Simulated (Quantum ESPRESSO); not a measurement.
# Monolayer H-MoTe2, strain +2 %: surface electronic structure, part 5 of 5

How far below the vacuum do the levels of monolayer H-MoTe2, strain +2 % lie, and where along the normal do they sit? Spin–orbit coupling is left out of the bands unless a step names it.

Quantum ESPRESSO 7.5; DFT, PBEsol, plane waves, ultrasoft GBRV pseudopotentials, scalar-relativistic.

So far, gap on the k-mesh (eV): step 3 (relaxation) 0.966; step 4 (self-consistent run) 0.968.

### 6. Bands by layer (continued)

A(k,E), top over k along the path and E. Zero: valence-band maximum.

Ten even steps from '_' (0.01 eV⁻¹) to '@' (1.28 eV⁻¹), each cell a mean:
```
........__________....::----::....__......::====--::::::....
______..::::::::::::--++##++--::----::::::----====--..______
______________....==%%@@%%@@%%++::......::::......::..______
................==**++::..::==**====--::..__________::::::..
::::::::::--==++++--..________::====----::....____......::::
______..::::::::..________________..::::::::......__________
____________________________________________________________
____________________________________________________________
____............::::::::::::::::....______..::::::......____
______..::--====--------::::----====------------::..________
....::--::..::::::::::------::::----====----::::--==::::....
::........::..::::----------==--::::::::..........::--::::::
......::--::::----::..______..::--........::::::::::----....
++****++--------..______________..--::..__..........::++**++
::----::--++--..__________________..--==--::::::::::::----::
--::::----::::..__________________....::----............::--
++++==--::......::....________........::::::----------==++++
........__________..............________..::::..::::--::....
____________________________________________..::::..________
____________________________________________________________
____________________________________________________________
____________________________________________________________
```
Columns: k along the path (Å⁻¹) from 0 to 2.76; rows upwards: E (eV) from -7.26 to 4.17.

A(k,E), middle over k along the path and E. Zero: valence-band maximum.

Values in eV⁻¹, 12 rows by 16 columns, each cell a mean:
```
0.25 0.24 0.21 0.17 0.12 0.10 0.19 0.13 0.10 0.14 0.18 0.30 0.48 0.39 0.28 0.26
0.42 0.18 0.14 0.13 0.25 0.46 0.36 0.44 0.37 0.23 0.25 0.23 0.20 0.26 0.29 0.43
0.49 0.86 0.86 0.73 0.53 0.14 0.04 0.07 0.33 0.57 0.64 0.74 0.79 0.83 0.74 0.47
0.56 0.38 0.30 0.21 0.08 0.05 0.05 0.05 0.06 0.11 0.17 0.29 0.41 0.38 0.46 0.56
0.57 0.50 0.38 0.28 0.26 0.27 0.28 0.27 0.25 0.19 0.16 0.22 0.26 0.36 0.50 0.57
0.14 0.20 0.26 0.42 0.48 0.56 0.70 0.63 0.58 0.66 0.69 0.53 0.39 0.28 0.17 0.14
0.15 0.12 0.21 0.29 0.52 0.88 0.92 0.92 0.66 0.31 0.26 0.25 0.23 0.22 0.19 0.15
0.34 0.42 0.38 0.38 0.33 0.12 0.08 0.09 0.23 0.35 0.22 0.26 0.30 0.33 0.37 0.33
0.23 0.18 0.27 0.34 0.21 0.08 0.06 0.06 0.13 0.30 0.33 0.19 0.14 0.14 0.15 0.22
0.11 0.12 0.10 0.07 0.17 0.29 0.30 0.30 0.24 0.11 0.12 0.14 0.11 0.12 0.13 0.11
0.02 0.02 0.02 0.02 0.02 0.03 0.04 0.03 0.02 0.02 0.02 0.03 0.05 0.04 0.02 0.02
0.01 0.01 0.01 0.01 0.01 0.01 0.01 0.01 0.01 0.01 0.01 0.01 0.01 0.01 0.01 0.01
```
Columns: k along the path (Å⁻¹) from 0 to 2.76; rows upwards: E (eV) from -7.26 to 4.17.

Peaks of A(k,E) at the labelled points: for each region the eleven nearest the zero at most, each over 6 % of that point's highest, and the highest may be left out; weight and spread sum the levels within three half widths or 0.3 eV, so near peaks share levels. Peaks of the spectral function, the first 40 of 77 rows:

| point | weight on | E (eV) | A (1/eV) | weight near the peak | rms spread of levels (eV) |
| --- | --- | --- | --- | --- | --- |
| K | total | -4.36 | 3.039 | 3 | 0.295 |
| K | total | -3.76 | 2.097 | 2 | 0.27 |
| K | total | -2.9 | 3.129 | 2 | 0.058 |
| K | total | -1.6 | 1.744 | 1 | 0 |
| K | total | 0 | 1.742 | 1 | 0 |
| K | total | 0.98 | 1.781 | 1 | 0 |
| K | total | 1.98 | 1.928 | 2 | 0.253 |
| K | total | 2.48 | 1.903 | 2 | 0.253 |
| K | total | 4.02 | 1.758 | 1 | 0 |
| K | top | -4.36 | 0.89 | 0.877 | 0.292 |
| K | top | -3.76 | 0.617 | 0.61 | 0.269 |
| K | top | -2.88 | 1.021 | 0.657 | 0.057 |
| K | top | -1.6 | 0.468 | 0.269 | 0 |
| K | top | 0 | 0.179 | 0.097 | 0 |
| K | top | 0.98 | 0.094 | 0.036 | 0 |
| K | top | 1.98 | 0.471 | 0.385 | 0.231 |
| K | top | 2.46 | 0.256 | 0.385 | 0.231 |
| K | top | 4.02 | 0.317 | 0.175 | 0 |
| K | middle | -4.4 | 0.318 | 0.195 | 0.069 |
| K | middle | -3.76 | 0.312 | 0.218 | 0.248 |
| K | middle | -2.94 | 0.588 | 0.352 | 0.026 |
| K | middle | -1.6 | 0.332 | 0.182 | 0 |
| K | middle | 0 | 1.121 | 0.667 | 0 |
| K | middle | 0.98 | 1.032 | 0.598 | 0 |
| K | middle | 2 | 0.606 | 0.85 | 0.234 |
| K | middle | 2.48 | 1.028 | 0.85 | 0.234 |
| K | middle | 4.02 | 0.49 | 0.272 | 0 |
| Γ | total | -4.92 | 1.624 | 1 | 0 |
| Γ | total | -1.76 | 3.983 | 3 | 0.132 |
| Γ | total | -0.98 | 3.707 | 3 | 0.253 |
| Γ | total | -0.28 | 1.968 | 1 | 0 |
| Γ | total | 3.02 | 4.37 | 4 | 0.15 |
| Γ | total | 3.24 | 4.415 | 4 | 0.15 |
| Γ | total | 4.06 | 2.21 | 2 | 0.252 |
| Γ | top | -4.92 | 0.368 | 0.228 | 0 |
| Γ | top | -1.52 | 0.682 | 0.775 | 0.322 |
| Γ | top | -0.98 | 0.537 | 0.59 | 0.267 |
| Γ | top | -0.28 | 0.374 | 0.197 | 0 |
| Γ | top | 3.02 | 1.474 | 1.38 | 0.15 |
| Γ | top | 3.24 | 1.517 | 1.38 | 0.15 |

States with weight above 0.08 nearest the zero at K of the zone, within the window kept, -5.3 to 4.2 eV (levels that the program groups as degenerate share a row):

| E (eV) | weight, total | weight, top | weight, middle |
| --- | --- | --- | --- |
| -4.30 | 1.00 | 0.32 | 0.07 |
| -3.76 | 1.00 | 0.29 | 0.15 |
| -2.95 | 1.00 | 0.26 | 0.33 |
| -2.83 | 1.00 | 0.40 | 0.02 |
| -1.60 | 1.00 | 0.27 | 0.18 |
| 0.00 | 1.00 | 0.10 | 0.67 |
| 0.97 | 1.00 | 0.04 | 0.60 |
| 1.97 | 1.00 | 0.27 | 0.26 |
| 2.48 | 1.00 | 0.11 | 0.59 |
| 4.02 | 1.00 | 0.17 | 0.27 |

States with weight above 0.08 nearest the zero at Γ of the zone, within the window kept, -5.3 to 4.2 eV (levels that the program groups as degenerate share a row):

| E (eV) | weight, total | weight, top | weight, middle |
| --- | --- | --- | --- |
| -4.91 | 1.00 | 0.23 | 0.38 |
| -1.79 | 2.00 | 0.18 | 1.15 |
| -1.51 | 1.00 | 0.32 | 0.06 |
| -0.97 | 2.00 | 0.27 | 0.61 |
| -0.28 | 1.00 | 0.20 | 0.24 |
| 2.98 | 2.00 | 0.67 | 0.21 |
| 3.28 | 2.00 | 0.71 | 0.35 |
| 4.05 | 1.00 | 0.21 | 0.02 |

States with weight above 0.08 nearest the zero at M of the zone, within the window kept, -5.3 to 4.2 eV (levels that the program groups as degenerate share a row):

| E (eV) | weight, total | weight, top | weight, middle |
| --- | --- | --- | --- |
| -3.33 | 1.00 | 0.23 | 0.37 |
| -2.35 | 1.00 | 0.20 | 0.21 |
| -1.47 | 1.00 | 0.30 | 0.14 |
| -0.70 | 1.00 | 0.16 | 0.39 |
| -0.45 | 1.00 | 0.31 | 0.15 |
| 1.34 | 1.00 | 0.07 | 0.71 |
| 1.68 | 1.00 | 0.08 | 0.59 |
| 3.28 | 1.00 | 0.23 | 0.21 |
| 3.69 | 1.00 | 0.32 | 0.20 |
| 3.88 | 1.00 | 0.27 | 0.28 |

### 7. What came out

- ionisation potential: 5.02 eV
- electron affinity (Kohn–Sham): 4.05 eV

The valence top of monolayer H-MoTe2, strain +2 % lies 5.02 eV below the vacuum and the lowest empty level 4.05 eV. The gap on the path is direct at K. The scalar-relativistic gap is 0.29 eV wider than in the crystal as given, the usual direction, since the bands that disperse along the stacking narrow in few sheets; relaxation of the sheet may add to it. The strain counts from the parent's lattice, not from this functional's own. Spin–orbit coupling is left out, which matters for the heavy atoms here. The affinity uses the Kohn–Sham gap, which is too small, so the true affinity is lower and the true ionisation potential usually higher.

Measured cost of this study's runs, whether or not they are used above (Te2Mo, cutoff 544.2 eV), on shared hosts:

| program | run | level | atoms | k-mesh | hardware | wall time |
| --- | --- | --- | --- | --- | --- | --- |
| Quantum ESPRESSO's pw.x | SCF | PBEsol | 6 | 12×12×2 | 4 MPI ranks of Arm Neoverse V1 | 38 s |
| Quantum ESPRESSO's projwfc.x | projections | PBEsol | 6 | 12×12×2 | 4 MPI ranks of Arm Neoverse V1 | 2 s |
| Quantum ESPRESSO's pw.x | relaxation of atoms | PBEsol+D3(BJ) | 3 | 6×6×1 | 4 MPI ranks of Arm Neoverse V1 | 46 s |
| Quantum ESPRESSO's pw.x | SCF | PBEsol | 3 | 12×12×1 | 4 MPI ranks of Arm Neoverse V1 | 24 s |
| Quantum ESPRESSO's pp.x and average.x | post-processing | PBEsol | 3 | 12×12×1 | 1 thread of Arm Neoverse V1 | 1.9 s |
| Quantum ESPRESSO's pw.x | bands at fixed density | PBEsol | 3 | – | 4 MPI ranks of Arm Neoverse V1 | 26 s |

Each time is that of one step. Some steps read the files of earlier runs, which need not all be listed here.

[Logs are printed without paths, hosts, clocks, repeated set-up lines and the standing remarks that a program may print on its own settings, such as how far it seeks lower states.]

[Hosts, paths, dates, database ids (printed as entryN), source tags and the programs' standing remarks are cut or masked in the printed files.]

[Maps of the electrostatic potential energy from the unnamed code leave out the sawtooth potential of an applied field or a dipole correction, so their vacuum need not be flat; work functions include it.]
